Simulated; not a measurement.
# F_N in GaN (P6_3mc), charge −1, part 2 of 2

Wanted: the geometry of F_N at charge −1 in GaN (P6_3mc), and the states that it brings. We take a cell of 72 host atoms with 1 N taken out and 1 F put in.

Plane-wave PAW DFT, r2SCAN; relaxation and single points of a defect supercell at fixed charge in a uniform background.

So far: Starting point; Relaxation, r2SCAN.

### Step 3. Single point on the relaxed structure

Level of this step: plane-wave PAW DFT, r2SCAN; single point of a charged defect supercell on the structure relaxed with r2SCAN; PAW set soft_1.

The relaxed structure is kept and the sampling changed to a 2×2×2 shifted mesh. This run also reports how far each state near the gap is spread, and the spin density at the nuclei.

The sampling is now a 2×2×2 shifted mesh.

qm1_M1.point/input.yaml reads:

```yaml
crystal:
  checkpoint: "../qm1_M1.relax.run"
  host: checkpoint
total_charge: -1
basis:
  ecutwfc: 500
  xc_grid: 2
hamiltonian:
  xc: r2scan
  pseudopotentials: { kind: paw, paw: { folder: soft_1 } }
kpoints:
  mp_grid: { grid: [2, 2, 2], shift: [0.5, 0.5, 0.5] }
magnetization:
  spin_polarized: true
  initial_magnetization: 1
  spin_locking: { lock_magnetization: hard }
scf:
  occupations: { method: fermi_dirac, width: 0.01 }
  max_iter: 100
output:
  forces: true
  eigenvalues: true
  charged_corrections:
    epsilon: [5.83, 5.83, 6.02]
    static_epsilon: [10.1, 10.1, 11.19]
    defect_position: [0.555556, 0.444444, 0.437947]
  eigenstates: { localisation: true }
  populations: true
  efg: {}
  band_densities: [{ bands: [v1, v1] }, { bands: [c1, c1] }]
  write_density: true
  write_potential: true
  volumetric_format: npy
checkpoint:
  read: "../qm1_M1.relax.run"
  write: "../qm1_M1.point.run"
  compress: false
  write_wavefunctions: false
  write_every: 100000
```

Command:

```console
> dft run input.yaml --threads 4 --pin off --max-ram 15073MiB --backend cpu --events-out ev --progress --plain --runs-dir out
```

Numbers of over 12 decimals in the logs are rounded to 6 here.

Output:

```text
[...]
crystal.checkpoint: the structure is that of <dir>, a `relax` run, at its step 13: its result, under r2scan at a charge of -1 e; 72 atoms read, 0 with a starting moment; crystal.structure_sha256 for this input is
[...]
Crystal: 72 atoms, lattice volume = 818.845 Å³
Basis set: ecut = 500 eV, 20899 PW (Γ), exchange–correlation on 144×144×160 points (8 copies of the dense FFT grid, shifted against one another)
Bands: 398, of which v1, the nominal top of the filled ones, is band 326 counted from 1 (325 counted from 0)
Symmetry: 1 space group operations
[...]
k-points: 4 of 8 (time reversal used)
[...]
Stability of the state it starts from, as read at its close in the collinear treatment: not read, because the mixer in use, unlike msr1, does not test its closes by its own steps (another_mixer); its run was given moments
Starting moments: Σ|m| = 1 μB on 72 of 72 sites; this step starts from the density that it was given
[...]
SCF iter  11: F=-150758.675713 eV  HF=-150758.675713 eV  |F-HF|=6.40e-10  |Δ(HF+E_count)|=   1.16e-8  Δρ=8.61e-7 (↑8.36e-7 ↓8.61e-7)  dr2=1.25e-8  dr2_τ=1.01e-10  dr2_m=3.34e-10  M=1.000 μB ∫|m|=1.163 μB  ethr=8.31e-12  ⟨swp⟩=6.0  Hψ=14969  notcnv=0
SCF 1 converged in 11 iterations: F = -150758.675713 eV  dr2 = 1.25e-8
[...]
this state was not tested for a lower state beside it, because the mixer in use, unlike msr1, does not test its closes by its own steps (another_mixer; see scf.mixing.algorithm and scf.lower_state_search)
SCF converged after 11 iterations
Magnetization: 1.0000 μB (326.0000 up, 325.0000 down)
Absolute magnetization: 1.1401 μB (∫|ρ↑−ρ↓|, with the PAW one-centre terms)
[...]
Per-site moments (μB) at R_I (Å): [(0.00015124, 0.807540), (0.000211663, 0.806899), (0.00411092, 0.795228), [... 69 left out ...]
Free energy (F): -150758.675713 eV
[...]
Internal energy: -150758.675713 eV  (E = F + TS)
E sigma→0 (E₀):  -150758.675713 eV
Fermi energy:    12.543771 (↑ 12.598980, ↓ 11.511464) eV
[...]
--- Forces (eV/Å), atoms counted from 1 ---
  atom   1  Ga    -0.00680812     0.02262210    -0.07505684
  atom   2  Ga    -0.05305972     0.04854670     0.02893920
  atom   3  N      0.04073198     0.07494378     0.00329724
  [... 7 atoms left out ...]
  atom  11  N     -0.00426291    -0.00021463     0.00118216
  [... 14 atoms left out ...]
  atom  26  Ga     0.02835836    -0.06450172     0.02032857
  [... 6 atoms left out ...]
  atom  33  Ga    -0.00328077    -0.00697519    -0.02845564
  atom  34  Ga    -0.15866509    -0.02708427     0.02227226
  atom  35  F      0.05610231    -0.03847977     0.01972945
  [... 22 atoms left out ...]
  atom  58  Ga     0.18509253    -0.04423214     0.01839829
  atom  59  N      0.01923300     0.00182063     0.01501967
  atom  60  N     -0.02959600     0.00508126     0.00959072
  [... 6 atoms left out ...]
  atom  67  N     -0.02123582    -0.07449956     0.02931830
  [... 5 atoms left out ...]
  max |Σ_I F_I| component: 2.77e-3 eV/Å
--- PAW observables at the nuclei: V_zz in 10²¹ V/m², potentials from the cell's mean, atoms counted from 1 ---
  [... 4 lines on atoms farther from the defect left out ...]
  atom   3  N  V_zz =    -0.768167   η = 0.7871   by run symmetry: allowed
            electrostatic potential = -518.119213 V   contact ρ = 1412.726786 e/Å³   contact ρ_s (e/Å³): all electrons +0.097421, valence +0.098121
  [... 14 lines on atoms farther from the defect left out ...]
  atom  11  N  V_zz =    -0.672031   η = 0.9674   by run symmetry: allowed
[...]
atom  26  Ga V_zz =    +6.985301   η = 0.0399   by run symmetry: allowed
[...]
atom  33  Ga V_zz =   +17.097610   η = 0.0510   by run symmetry: allowed
[...]
atom  34  Ga V_zz =    +7.204243   η = 0.1140   by run symmetry: allowed
[...]
atom  35  F  V_zz =    +6.967285   η = 0.4550   by run symmetry: allowed
[...]
atom  58  Ga V_zz =    -5.044710   η = 0.5507   by run symmetry: allowed
[...]
atom  59  N  V_zz =    -0.676891   η = 0.5646   by run symmetry: allowed
[...]
atom  60  N  V_zz =    +1.120540   η = 0.5630   by run symmetry: allowed
[...]
atom  67  N  V_zz =    -0.650431   η = 0.6362   by run symmetry: allowed
[...]
F Makov-Payne    = n/a  (the rows are of the electrons' constant alone; dft place-levels tells what screens the charge)
[...]
--- Band table (eV; the first three rows and the last of 8) ---
[...]
[... further k-points left out ...]
--- Löwdin populations: 72 sites ---
  site symbol       q [e]    m [muB]
     0     Ga     12.1518     0.0013
     1     Ga     12.1713     0.0026
     2      N      5.8087     0.0025
  [... 7 atoms left out ...]
    10      N      5.8088     0.0004
  [... 14 atoms left out ...]
    25     Ga     12.3644     0.2400
  [... 6 atoms left out ...]
    32     Ga     12.0648     0.0017
    33     Ga     12.3460     0.1807
    34      F      7.4375     0.0218
  [... 22 atoms left out ...]
    57     Ga     12.5854     0.1073
    58      N      5.8118     0.0272
    59      N      5.8210     0.0005
  [... 6 atoms left out ...]
    66      N      5.8173     0.0371
  [... 5 atoms left out ...]
  spilling = 0.001795 (of n_electrons = 651.000000)
--- Band densities, each state counted as filled ---
  window                                       electrons  max residual (eV)  cut levels
  bands: [v1, v1]                    1.000000 + 1.000000             2.1e-4           0
  bands: [c1, c1]                    1.000000 + 1.000000             2.0e-4           0
```

Wall time 8.6 min (4 threads of Arm Neoverse V1, shared host); peak memory 8 GiB.

In the SCF lines HF is the Harris–Foulkes energy and dr2 the Hartree energy of the density residual, in eV; the loop may stop once dr2 is under the threshold and the program's other checks hold. Hψ counts applications of the Hamiltonian.

Under r2SCAN at a 2×2×2 shifted mesh the largest force component on this structure is 0.19 eV/Å, so it isn't at rest in these settings.

From eigenstates.tsv, first k-point; energies on the run's zero. The participation number counts the atoms that a state is spread over, of 72; bands count from 0.

| spin | band | energy (eV) | occupation | participation | largest share on | share |
| --- | --- | --- | --- | --- | --- | --- |
| down | 319 | 8.846 | 1.00 | 41.3 | N67 | 0.04 |
| down | 320 | 8.893 | 1.00 | 41.3 | N44 | 0.04 |
| down | 321 | 8.909 | 1.00 | 40.5 | N59 | 0.06 |
| down | 322 | 9.103 | 1.00 | 44.7 | N3 | 0.04 |
| down | 323 | 9.159 | 1.00 | 36.9 | N67 | 0.06 |
| down | 324 | 10.277 | 1.00 | 9.7 | Ga58 | 0.25 |
| down | 325 | 13.020 | 0.00 | 15.4 | Ga26 | 0.18 |
| down | 326 | 13.436 | 0.00 | 34.4 | Ga34 | 0.10 |
| down | 327 | 13.611 | 0.00 | 38.3 | Ga58 | 0.08 |
| down | 328 | 14.211 | 0.00 | 63.2 | Ga33 | 0.03 |
| down | 329 | 14.339 | 0.00 | 63.3 | Ga33 | 0.04 |
| up | 320 | 8.876 | 1.00 | 41.0 | N44 | 0.04 |
| up | 321 | 8.892 | 1.00 | 40.2 | N59 | 0.06 |
| up | 322 | 9.088 | 1.00 | 44.7 | N3 | 0.04 |
| up | 323 | 9.142 | 1.00 | 37.4 | N67 | 0.06 |
| up | 324 | 10.027 | 1.00 | 11.3 | Ga58 | 0.21 |
| up | 325 | 12.316 | 1.00 | 10.5 | Ga26 | 0.20 |
| up | 326 | 13.328 | 0.00 | 42.8 | Ga34 | 0.07 |
| up | 327 | 13.564 | 0.00 | 41.3 | Ga58 | 0.08 |
| up | 328 | 14.166 | 0.00 | 63.2 | Ga33 | 0.03 |
| up | 329 | 14.316 | 0.00 | 63.1 | Ga33 | 0.04 |
| up | 330 | 14.400 | 0.00 | 60.4 | Ga58 | 0.03 |

Under r2SCAN at the first k-point of a 2×2×2 shifted mesh, the highest filled state is spin up, spread over 11 of 72 atoms, and the lowest empty one, 0.70 eV above it, is spin down, spread over 15 of 72 atoms.

Valence electrons by atom (Löwdin), nearest atoms first, with the excess over far atoms of the same element, which can also hold differences between inequivalent host sites (the log counts sites from 0):

| atom | distance from the centre (Å) | electrons | excess |
| --- | --- | --- | --- |
| F35 | 1.27 | 7.438 | - |
| Ga58 | 1.69 | 12.585 | 0.425 |
| Ga34 | 1.86 | 12.346 | 0.185 |
| Ga26 | 1.90 | 12.364 | 0.204 |
| Ga33 | 2.35 | 12.065 | -0.096 |
| N59 | 3.14 | 5.812 | -0.017 |
| N11 | 3.16 | 5.809 | -0.020 |
| N3 | 3.16 | 5.809 | -0.020 |

The largest moments in the atoms' spheres: N27 0.06, N43 0.06, Ga26 0.06, Ga34 0.04, N32 0.04, F35 0.03 μB.

Contact couplings A = (2/3) μ0 ge μB gN μN ρs / (2S h), for each element's most abundant magnetic isotope:

| atom | isotope | distance from the centre (Å) | contact spin density (e/Å³) | A (MHz) |
| --- | --- | --- | --- | --- |
| Ga26 | 69Ga | 1.90 | 11.9 | 1900.1 |
| Ga34 | 69Ga | 1.86 | 8.55 | 1363.0 |
| Ga58 | 69Ga | 1.69 | -1.74 | -277.6 |
| Ga42 | 69Ga | 4.90 | 1.11 | 177.1 |
| Ga18 | 69Ga | 4.90 | 0.395 | 62.9 |
| N27 | 14N | 3.24 | 1.09 | 52.4 |
| Ga13 | 69Ga | 4.53 | 0.328 | 52.3 |
| F35 | 19F | 1.27 | 0.0823 | 51.3 |
| Ga5 | 69Ga | 4.55 | 0.321 | 51.2 |
| Ga10 | 69Ga | 4.89 | 0.313 | 49.9 |

Spin density in the ac plane at fractional y = 0.444, through the centre, with atoms of Ga and N within 0.45 Å of it.

Ten even steps from '0' (-0.85 × 1e-2 e/Å³) to '9' (3.97 × 1e-2 e/Å³), each cell a mean:
```
111112211111111211111111221
111112321111111111111111111
111112221111111111111111111
111111111111111111111111111
111111122221111111111111111
111111112221111111111211111
111111112111111111111211111
111111111111111111111111111
111111111111111111221111111
111111111111111012332211111
111111111122210012443211111
221111111223320002343212211
221112211123321001332149422
221122211111111001221159322
221111111113421111111122222
221111111124721111111111122
111111111122211111111111112
111111111111111111111111111
111111111111111111111111111
111111111111111111111111111
111111111111111111111111111
111111111111111111111111111
111111111111111111111111111
111111111111111111111111111
```
Columns run along a (9.5 Å), rows up along c (10.4 Å). Atoms in or near the plane, at fractional coordinates: Ga at (0.23, 0.26), N at (0.23, 0.44), Ga at (0.22, 0.75), N at (0.22, 0.94), Ga at (0.55, 0.21), Ga at (0.56, 0.75), N at (0.56, 0.94), Ga at (0.89, 0.25), N at (0.89, 0.44), Ga at (0.89, 0.75), N at (0.89, 0.94).

Valence density in the ac plane at fractional y = 0.444, through the centre, with atoms of Ga and N within 0.45 Å of it. It is the smooth field of the valence electrons, not physical close to the nuclei.

Ten steps, logarithmic in the rise over the least value, from '_' (0 e/Å³) to '@' (33 e/Å³), each cell a mean:
```
........--======::........--==++==::........--======::
..____..--++++==::..____..--==++==::..____..--==++==::
______..::--==--..______..::------..______..::--==--..
________..::::....________..::::....________..::::....
________::==++--..________::++++==..________::==++--..
..__....==%%@@##::........--%%@@##::........--%%@@##::
........--##%%++::........--**%%++::........--##%%++::
..........::::::............::::..............::::::..
__....________________________________..______________
______________________________________________________
__________________________________......______________
..........::--::..____..________....::::......::::::..
........--==++==::..__....________..........--======::
..____..--==++==::......::::..____________..--++++==::
________::------..__..--====::____________..::--==--..
________..::::::..__..--====::______________..::::....
________::++**==..____..::::....____________::++**==..
..__....--%%@@##::..____..::++++--..______..==%%@@##::
........::**##++::........==@@@@**::........--**##++::
............::............--##%%++::..........::::....
__....______________........::::..........____________
______________________________________________________
______________________________..______________________
..........::::::............::--::............::::::..
```
Columns run along a (9.5 Å), rows up along c (10.4 Å). Atoms in or near the plane, at fractional coordinates: Ga at (0.23, 0.26), N at (0.23, 0.44), Ga at (0.22, 0.75), N at (0.22, 0.94), Ga at (0.55, 0.21), Ga at (0.56, 0.75), N at (0.56, 0.94), Ga at (0.89, 0.25), N at (0.89, 0.44), Ga at (0.89, 0.75), N at (0.89, 0.94).

Electrostatic potential energy in the ac plane at fractional y = 0.444, through the centre, with atoms of Ga and N within 0.45 Å of it. With pseudopotentials it is smooth inside the atoms' cores, unlike the true potential.

Values in eV, 13 rows by 16 columns, each cell a mean:
```
  7   6  -1 -27 -14   8   5   7 -23 -25   5   6   7 -11 -28  -5
 12  12   8  -8   1  12  12  11  -2  -4  11  12  12   4  -8   7
 10  11   5  22  11   8  12   5  18  21   5  12   9   9  23   6
  9  10   7  33  19   6  11   5  23  27   5  11   7  15  33   9
 12  12   9   6   7  12  12  11   7   6  11  12  12   8   6   9
  8   8  12  13  13  12   9  10  13  12   8   5  10  13  13  12
  4   4   6 -13  -4  10   4   7  12  12   4   2   7  -1 -13   5
 11  11   5 -21 -11  12   9  -1  10  13  11  10  12  -9 -23   2
 12  12   7   7   6  10   8 -10   4   9  12  13  11   5   7   6
  9  11   6  39  28   5  12   5  17  17   5  12   7  20  41  12
 11  11   6  10   7   9  11   4  26  27   4  11  10   6  11   5
 12  11  12  12  12  12  12  10   5   5  10  11  12  12  12  12
  4   4  10   8  10   8   4   9   8   7   9   4   6  10   7  10
```
Columns run along a (9.5 Å; values clipped at the 3rd and 97th percentile), rows up along c (10.4 Å). Atoms in or near the plane, at fractional coordinates: Ga at (0.23, 0.26), N at (0.23, 0.44), Ga at (0.22, 0.75), N at (0.22, 0.94), Ga at (0.55, 0.21), Ga at (0.56, 0.75), N at (0.56, 0.94), Ga at (0.89, 0.25), N at (0.89, 0.44), Ga at (0.89, 0.75), N at (0.89, 0.94).

From the caveats of place-levels on the r2SCAN run of this state at a 2×2×2 shifted mesh, each cut to its opening words:

- charge −1 (1 μB): it parts from the run at its places by a charge that spreads by about 1.8 Å along one vector (1.4 Å or more is wide), by its potential at epsilon [5.83, 5.83, [...]
- charge −1 (1 μB): a band-filling correction moves a carrier to the host's band edge, which changes its energy by -0.676 eV
- charge −1 (1 μB): its displacements don't fall off away from the defect: farther atoms stand 0.025 Å off the host's places
- charge −1 (1 μB): flagged: stability check not made

### Step 4. What came out

```yaml
charge: −1
total_moment: 1.00 μB, locked in the input
energy_gained_in_the_first_finished_relaxation_of_this_state_as_set_up: 3.93 eV, from the randomly displaced start
largest_displacement_from_the_ideal_sites: 1.27 Å
neighbours_of_f35: Ga 1.87, Ga 2.14, Ga 2.19, N 2.48, N 2.51, N 2.54, N 2.56, Ga 2.57 Å
move_of_f35_off_its_site: 1.27 Å
highest_filled_state_at_the_first_k_point: spin up, spread over 11 of 72 atoms
lowest_empty_state_at_the_first_k_point: 0.70 eV above it, spin down, spread over 15 of 72 atoms
```

**Reading.** At charge −1 the cell relaxes by 3.93 eV from its start (a figure that depends in part on that start) in its first finished relaxation; after the last one (r2SCAN) atoms stand up to 1.27 Å from the ideal sites; at the first k-point the highest filled state is spread over 11 of 72 atoms and the lowest empty one lies 0.70 eV above it. place-levels (r2SCAN) holds charge −1 at 1 μB, and puts (0/−1) at 2.80 eV (with band filling) above the valence top, with a gap of 2.35 eV. The energy fell by 3.926 eV from the randomly displaced start; against the sites as typed, F35 ends farthest off, by 1.27 Å, once the mean shift is taken out. F35 ends 1.27 Å from where it was put, so the defect's name tells the start alone. Against a neutral run at the same places, place-levels reads the difference in charge as wide (1.83 Å where it is widest against the cell, wide from 1.43 Å); the carrier so read can be that of either run. Under r2SCAN at a 2×2×2 shifted mesh, the place-levels run that reads this state adds a band-filling term of -0.68 eV, which it does where it finds carriers beyond a band edge of the host. What this leaves open: r2SCAN makes the gap too small and tends to spread out bound carriers; force components of up to 0.19 eV/Å remain in a run at the final settings.

[Logs are printed without paths, hosts, clocks, repeated set-up lines and the standing remarks that a program may print on its own settings, such as how far it seeks lower states.]

[Hosts, paths, dates, database ids (printed as entryN), source tags and the programs' standing remarks are cut or masked in the printed files.]

[A defect's name tells the site on which it was built; relaxed atoms can leave that site.]

[For some hosts the program warned that the k-mesh of the response run may be too coarse for force constants and the static dielectric constant; such warnings are not shown here.]
